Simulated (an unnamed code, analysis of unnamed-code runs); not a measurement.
# A defect in a sheet: V_Cl in monolayer CdCl2, part 3 of 3

Question: what does V_Cl cost in monolayer CdCl2, which spin state does it take, and where do its states lie against the vacuum level? Model: a cell of 27 host atoms with 1 Cl taken out, with vacuum above and below.

unnamed code; plane-wave PAW DFT, PBE; supercells relaxed in a periodic cell with vacuum, the primitive cell and the final single points with the Coulomb interaction cut along the normal.

So far. Step 4 (Band edges against the vacuum level): The band edges were searched for over the zone, on the density of this mesh. The valence top lies 8.03 eV and the conduction bottom 4.14 eV below the vacuum level: a gap of 3.89 eV. Step 5 (Relaxing the neutral defect): With the common shift of the atoms taken out, the largest displacement is 0.24 Å, and the sheet with its defect is 0.15 Å thicker than the perfect one.

**6. Energies and states on the vacuum scale**

Level of this step: plane-wave PAW DFT, PBE, Coulomb cut-off along the normal; single point of a defect in a monolayer on the structure relaxed with PBE (unnamed code).

Single points with the cut-off give energies without the images along the normal, and levels against the vacuum; the images in the plane remain.

The cell differs from the one that the last finished run ended in (c 17.000 → 33.000 Å).

q0_M1.point.pbe/input.yaml

```yaml
crystal:
  lattice:
    - [11.71922027, 0.0, 0.0]
    - [-5.85961013, 10.14914246, 0.0]
    - [0.0, 0.0, 33.0]
  atoms:
    - { symbol: Cd, position: [0.22310442, 0.10956728, 0.50076062] }
    - { symbol: Cl, position: [0.33409314, -0.00342845, 0.45766399] }
[... 1 atom line left out ...]
    - { symbol: Cd, position: [0.21179484, 0.43457646, 0.49380796] }
    - { symbol: Cl, position: [0.32672591, 0.32642186, 0.45475401] }
[... 2 atom lines left out ...]
    - { symbol: Cl, position: [0.3363752, 0.6618185, 0.45598818] }
[... 4 atom lines left out ...]
    - { symbol: Cd, position: [0.5484661, 0.45529216, 0.5032737] }
[... 1 atom line left out ...]
    - { symbol: Cd, position: [0.5628552, 0.77956082, 0.49561475] }
[... 1 atom line left out ...]
    - { symbol: Cl, position: [0.4477886, 0.88094536, 0.54268751] }
[... 8 atom lines left out ...]
    - { symbol: Cl, position: [0.77444626, 0.8851581, 0.5436246] }
  periodic: [true, true, false]
basis:
  ecutwfc: 420
  xc_grid: 2
hamiltonian:
  xc: pbe
kpoints:
  mp_grid: { grid: [1, 1, 1] }
magnetization:
  spin_polarized: true
  initial_magnetization: 1
  spin_locking: { lock_magnetization: hard }
scf:
  occupations: { method: fixed }
  max_iter: 80
output:
  forces: true
  eigenvalues: true
  eigenstates: { localisation: true }
  populations: true
  band_densities: [{ bands: [v1, v1] }, { bands: [c1, c1] }]
  write_density: true
  write_potential: true
  volumetric_format: npy
checkpoint:
  write: "../q0_M1.point.pbe.run"
  compress: false
  write_wavefunctions: false
  write_every: 100000
```

Run with:

```console
$ dft run input.yaml --threads 4 --pin off --max-ram 15073MiB --backend cpu --events-out ev --progress --plain --runs-dir out
```

Numbers of over 12 decimals in the logs are rounded to 6 here.

The log of the run:

```text
[...]
Crystal: 26 atoms, lattice volume = 3925.021 Å³
Basis set: ecut = 420 eV, 76821 PW (Γ), exchange–correlation on 160×160×450 points (8 copies of the dense FFT grid, shifted against one another)
Bands: 180, of which v1, the nominal top of the filled ones, is band 150 counted from 1 (149 counted from 0)
Symmetry: 1 space group operations
[...]
k-points: 1
[...]
Starting moments: Σ|m| = 1 μB on 26 of 26 sites
[...]
SCF iter   1: F=—  HF=-92674.031224 eV  |F-HF|=—  |Δ(HF+E_count)|=         —  Δρ=7.37e-3 (↑7.04e-3 ↓7.37e-3)  dr2=1.91e1  dr2_m=2.68e-2  M=1.000 μB ∫|m|=1.003 μB  β_m=0.30  ethr=3.10e-3  ⟨swp⟩=7.0  Hψ=1346  notcnv=0  defer=54
[...]
SCF iter  12: F=-92667.996643 eV  HF=-92667.996643 eV  |F-HF|=1.15e-9  |Δ(HF+E_count)|=   4.76e-9  Δρ=9.84e-8 (↑9.84e-8 ↓7.11e-8)  dr2=5.49e-10  dr2_m=8.49e-11  M=1.000 μB ∫|m|=1.047 μB  ethr=1.80e-12  ⟨swp⟩=13.0  Hψ=2126  notcnv=0
SCF 1 converged in 12 iterations: F = -92667.996643 eV  dr2 = 5.49e-10
[...]
WARN: The output density's exchange-correlation potential varies sharply where the density is thin. Do not read a vacuum level from v_tot or v_xc, or from such a field of the output density. [...]
SCF converged after 12 iterations
Stability checked in part: among states of this total moment the steps that led to this state did not find it unstable. No probe was made; neither looks for a lower state of another moment (fixed_total_moment; see scf.lower_state_search)
Magnetization: 1.0000 μB (150.0000 up, 149.0000 down)
Absolute magnetization: 1.0589 μB (∫|ρ↑−ρ↓|, with the PAW one-centre terms)
[...]
Per-site moments (μB) at R_I (Å): [(0.00176357, 1.090360), (0.00247366, 1.097800), (0.00674332, 1.097781), [... 23 left out ...]
Free energy (F): -92667.996643 eV
[...]
Internal energy: -92667.996643 eV  (E = F + TS)
E sigma→0 (E₀):  -92667.996643 eV
Fermi energy:    -5.207004 (↑ -5.207004, ↓ -7.977192) eV
[...]
--- Forces (eV/Å), atoms counted from 1 ---
  atom   1  Cd     0.00156499    -0.00749620     0.00069853
  atom   2  Cl     0.00183429     0.00740209    -0.01008401
  atom   3  Cl     0.00635894     0.00917164     0.00322112
  atom   4  Cd    -0.00212616    -0.00632076    -0.00159260
  atom   5  Cl     0.00246289     0.01184076     0.00364021
  atom   6  Cl     0.01446017     0.00001274     0.00397405
  [... 1 atom left out ...]
  atom   8  Cl     0.01160114    -0.00810756     0.00575135
  [... 4 atoms left out ...]
  atom  13  Cd    -0.00220937     0.00131433    -0.00291262
  [... 1 atom left out ...]
  atom  15  Cd     0.00688512     0.00049570    -0.00082094
  atom  16  Cl    -0.00805748    -0.00476357     0.00915999
  atom  17  Cl     0.01127562    -0.01455887     0.00595887
  [... 8 atoms left out ...]
  atom  26  Cl    -0.00631743    -0.00783722    -0.00098923
  max |Σ_I F_I| component: 8.14e-6 eV/Å
--- Band table (eV) ---
[...]
° read free of the cell's end (the report's vacuum.weakly_bound_levels)
--- Löwdin populations: 26 sites ---
  site symbol       q [e]    m [muB]
     0     Cd     18.6606     0.0069
     1     Cl      7.5850     0.0030
     2     Cl      7.5834     0.0083
     3     Cd     18.7262     0.0750
     4     Cl      7.5719     0.0607
     5     Cl      7.5823     0.0072
  [... 1 atom left out ...]
     7     Cl      7.5730     0.0307
  [... 4 atoms left out ...]
    12     Cd     18.9572     0.3450
  [... 1 atom left out ...]
    14     Cd     18.7586     0.1105
    15     Cl      7.5718     0.0712
    16     Cl      7.5838     0.0098
  [... 8 atoms left out ...]
    25     Cl      7.5831     0.0122
  spilling = 0.005524 (of n_electrons = 299.000000)
--- Band densities, each state counted as filled ---
  window                                       electrons  max residual (eV)  cut levels
  bands: [v1, v1]                    1.000000 + 1.000000             3.1e-4           0
  bands: [c1, c1]                    1.000000 + 1.000000             2.5e-4           0
```

Run time: 57 s. Hardware: 4 threads of Arm Neoverse V2, shared host; peak memory 4.4 GiB; 3.7 min of CPU time.

With the cut-off the largest force on the relaxed structure is 0.021 eV/Å, so the structure stays at rest.

From eigenstates.tsv, first k-point; energies on the run's zero. The participation number counts the atoms that a state is spread over, of 26; bands count from 0.

| spin | band | energy (eV) | occupation | participation | largest share on | share |
| --- | --- | --- | --- | --- | --- | --- |
| down | 143 | -8.049 | 1.00 | 11.5 | Cl5 | 0.15 |
| down | 144 | -8.043 | 1.00 | 14.5 | Cl16 | 0.15 |
| down | 145 | -8.034 | 1.00 | 13.6 | Cl25 | 0.13 |
| down | 146 | -8.013 | 1.00 | 11.5 | Cl20 | 0.15 |
| down | 147 | -7.995 | 1.00 | 8.6 | Cl14 | 0.18 |
| down | 148 | -7.977 | 1.00 | 8.8 | Cl19 | 0.17 |
| down | 149 | -4.811 | 0.00 | 8.6 | Cd13 | 0.27 |
| down | 150 | -3.688 | 0.00 | 14.6 | Cd13 | 0.20 |
| down | 151 | -3.453 | 0.00 | 7.6 | Cd15 | 0.31 |
| down | 152 | -3.377 | 0.00 | 5.7 | Cd4 | 0.38 |
| down | 153 | -3.136 | 0.00 | 8.2 | Cd18 | 0.24 |
| up | 144 | -8.058 | 1.00 | 13.6 | Cl16 | 0.16 |
| up | 145 | -8.043 | 1.00 | 13.2 | Cl25 | 0.13 |
| up | 146 | -8.019 | 1.00 | 10.8 | Cl19 | 0.17 |
| up | 147 | -8.002 | 1.00 | 11.1 | Cl17 | 0.12 |
| up | 148 | -7.994 | 1.00 | 11.9 | Cl12 | 0.16 |
| up | 149 | -5.207 | 1.00 | 6.5 | Cd13 | 0.33 |
| up | 150 | -3.821 | 0.00 | 16.1 | Cd13 | 0.18 |
| up | 151 | -3.574 | 0.00 | 7.9 | Cd15 | 0.31 |
| up | 152 | -3.471 | 0.00 | 5.7 | Cd4 | 0.38 |
| up | 153 | -3.144 | 0.00 | 8.5 | Cd18 | 0.23 |
| up | 154 | -3.094 | 0.00 | 9.2 | Cd21 | 0.24 |

Under PBE at the zone centre alone, the highest filled state is spin up, spread over 6 of 26 atoms, and the lowest empty one, 0.40 eV above it, is spin down, spread over 9 of 26 atoms.

Löwdin populations of the atoms near the centre, and their excess over far atoms of the same element, which can also hold differences between inequivalent host sites (the log counts sites from 0):

| atom | distance from the centre (Å) | electrons | excess |
| --- | --- | --- | --- |
| Cd13 | 2.46 | 18.957 | 0.296 |
| Cd15 | 2.77 | 18.759 | 0.098 |
| Cd4 | 2.88 | 18.726 | 0.065 |
| Cl8 | 3.62 | 7.573 | -0.017 |
| Cl5 | 3.74 | 7.572 | -0.018 |
| Cl17 | 3.79 | 7.584 | -0.006 |
| Cl16 | 3.80 | 7.572 | -0.018 |
| Cl6 | 3.81 | 7.582 | -0.008 |

The largest moments in the atoms' spheres: Cd13 0.13, Cl16 0.07, Cl5 0.06, Cd15 0.03, Cl8 0.03, Cl23 0.03 μB.

Spin density in the ca plane at fractional y = 0.556, through the centre, with atoms of Cl within 0.45 Å of it.

Ten even steps from '0' (-0.06 × 1e-2 e/Å³) to '9' (4.56 × 1e-2 e/Å³), each cell a mean:
```
00000000000000000000000000000000000000000000
00000000000000000000000000000000000000000000
00000000000000000000000100000000000000000000
00000000000000000000000110000000000000000000
00000000000000000000010110000000000000000000
00000000000000000000253100000000000000000000
00000000000000000000023100000000000000000000
00000000000000000011000000000000000000000000
00000000000000000134431000000000000000000000
00000000000000000367863100000000000000000000
00000000000000001489974210000000000000000000
00000000000000002589974210000000000000000000
00000000000000002467753210000000000000000000
00000000000000001245432100000000000000000000
00000000000000000123321100000000000000000000
00000000000000000012211000000000000000000000
00000000000000000011110000000000000000000000
00000000000000000000000000000000000000000000
00000000000000000000000000000000000000000000
00000000000000000000000000000000000000000000
00000000000000000000110000000000000000000000
00000000000000000000000000000000000000000000
00000000000000000000000000000000000000000000
00000000000000000000000000000000000000000000
```
Columns run along c (16.0 Å, from fractional 0.30 to 0.79 of the cell), rows up along a (11.7 Å). Atoms in or near the plane, at fractional coordinates: Cl at (0.54, 0.12), Cl at (0.55, 0.78).

Valence density in the ca plane at fractional y = 0.556, through the centre, with atoms of Cl within 0.45 Å of it. It is the smooth field of the valence electrons, not physical close to the nuclei.

Values in e/Å³, 13 rows by 16 columns, each cell a mean:
```
0.0 0.0 0.0 0.0 0.1 0.3 0.3 0.1 0.0 0.0 0.0 0.0 0.0 0.0 0.0 0.0
0.0 0.0 0.0 0.0 0.0 0.1 0.1 0.3 0.4 0.1 0.0 0.0 0.0 0.0 0.0 0.0
0.0 0.0 0.0 0.0 0.0 0.0 0.1 0.9 1.3 0.3 0.0 0.0 0.0 0.0 0.0 0.0
0.0 0.0 0.0 0.0 0.0 0.0 0.1 0.6 1.1 0.2 0.0 0.0 0.0 0.0 0.0 0.0
0.0 0.0 0.0 0.0 0.1 0.2 0.2 0.2 0.1 0.0 0.0 0.0 0.0 0.0 0.0 0.0
0.0 0.0 0.0 0.0 0.1 0.2 0.3 0.2 0.0 0.0 0.0 0.0 0.0 0.0 0.0 0.0
0.0 0.0 0.0 0.0 0.0 0.0 0.1 0.1 0.0 0.0 0.0 0.0 0.0 0.0 0.0 0.0
0.0 0.0 0.0 0.0 0.0 0.0 0.0 0.0 0.0 0.0 0.0 0.0 0.0 0.0 0.0 0.0
0.0 0.0 0.0 0.0 0.1 0.2 0.1 0.0 0.0 0.0 0.0 0.0 0.0 0.0 0.0 0.0
0.0 0.0 0.0 0.0 0.1 0.3 0.2 0.1 0.1 0.0 0.0 0.0 0.0 0.0 0.0 0.0
0.0 0.0 0.0 0.0 0.0 0.1 0.1 0.6 0.9 0.1 0.0 0.0 0.0 0.0 0.0 0.0
0.0 0.0 0.0 0.0 0.0 0.0 0.1 1.1 1.2 0.2 0.0 0.0 0.0 0.0 0.0 0.0
0.0 0.0 0.0 0.0 0.0 0.1 0.1 0.3 0.5 0.1 0.0 0.0 0.0 0.0 0.0 0.0
```
Columns run along c (16.0 Å, from fractional 0.30 to 0.79 of the cell), rows up along a (11.7 Å). Atoms in or near the plane, at fractional coordinates: Cl at (0.54, 0.12), Cl at (0.55, 0.78).

Electrostatic potential energy in the ca plane at fractional y = 0.556, through the centre, with atoms of Cl within 0.45 Å of it. With pseudopotentials it is smooth inside the atoms' cores, unlike the true potential.

Ten even steps from '0' (-12 eV) to '9' (0 eV), each cell a mean:
```
99999999999987655423468899999999999999999999
99999999999987655312467899999999999999999999
99999999999998776544566789999999999999999999
99999999999999887766410137999999999999999999
99999999999999988876100004899999999999999999
99999999999999998886100003899999999999999999
99999999999999988877400026999999999999999999
99999999999998877655665679999999999999999999
99999999999987765311367899999999999999999999
99999999999987765200257899999999999999999999
99999999999998876422467899999999999999999999
99999999999999887666678899999999999999999999
99999999999999988877888999999999999999999999
99999999999999988888888999999999999999999999
99999999999999888777888999999999999999999999
99999999999988766666778899999999999999999999
99999999999986544445678899999999999999999999
99999999999986544334678899999999999999999999
99999999999988766555665689999999999999999999
99999999999998887776300037999999999999999999
99999999999999988875000005999999999999999999
99999999999999988875000005999999999999999999
99999999999999888776310148999999999999999999
99999999999998777655666789999999999999999999
```
Columns run along c (16.0 Å, from fractional 0.30 to 0.79 of the cell; values clipped at the 3rd and 97th percentile), rows up along a (11.7 Å). Atoms in or near the plane, at fractional coordinates: Cl at (0.54, 0.12), Cl at (0.55, 0.78).

Formation energy from total energies, with Cl (Cl2 molecule) as references:

| total moment (μB) | formation energy (eV) |
| --- | --- |
| 1 | 3.09 |

At the limits that the elements set: 1.40 eV (Cd-rich) and 3.09 eV (Cl-rich); other compounds of these elements are not counted.

Levels in the gap that spread over about a quarter of the atoms at most (wider ones, and those within about 0.1 eV of an edge, are left out):

| spin | occupation | above the perfect sheet's valence top (eV) | atoms it spreads over |
| --- | --- | --- | --- |
| up | 1.00 | 2.82 | 6.5 |

**7. Summary of results**

```
valence top of the perfect sheet below vacuum                               : 8.03 eV
gap of the perfect sheet (PBE)                                              : 3.89 eV
largest displacement, common shift taken out                                : 0.24 Å
atoms nearest to the centre                                                 : Cd 2.46, Cd 2.77, Cd 2.88, Cl 3.62, Cl 3.74, Cl 3.79, Cl 3.80, Cl 3.81 Å
formation energy, elements as references (PBE)                              : 3.09 eV
moment of the lowest state among those obtained                             : 1 μB
levels over 0.1 eV inside the gap, on about a quarter of the atoms or fewer : 1
further levels over 0.1 eV inside the gap, spread wider                     : 1
```

In words: Under PBE the neutral defect costs 3.09 eV against the perfect sheet and the elements' reference phases, with the moment held at 1 μB, the only one obtained. 1 localised Kohn–Sham level lies inside the gap, counting those on about a quarter of the atoms or fewer and clear of the band edges; the highest filled one is 2.82 eV above the valence top. 1 more level lies inside the gap, spread over more atoms. What this leaves open: the images lie 11.7 Å apart in the plane; semilocal functionals make the gap too small and spread bound carriers; Kohn–Sham levels are not transition levels, and excitons, strong in sheets, are left out; the binding of the gas molecule that sets a chemical potential is uncorrected; a free-standing sheet, no substrate.

[Logs are printed without paths, hosts, clocks, repeated set-up lines and the standing remarks that a program may print on its own settings, such as how far it seeks lower states.]

[Hosts, paths, dates, database ids (printed as entryN), source tags and the programs' standing remarks are cut or masked in the printed files.]

[Maps of the electrostatic potential energy from the unnamed code leave out the sawtooth potential of an applied field or a dipole correction, so their vacuum need not be flat.]
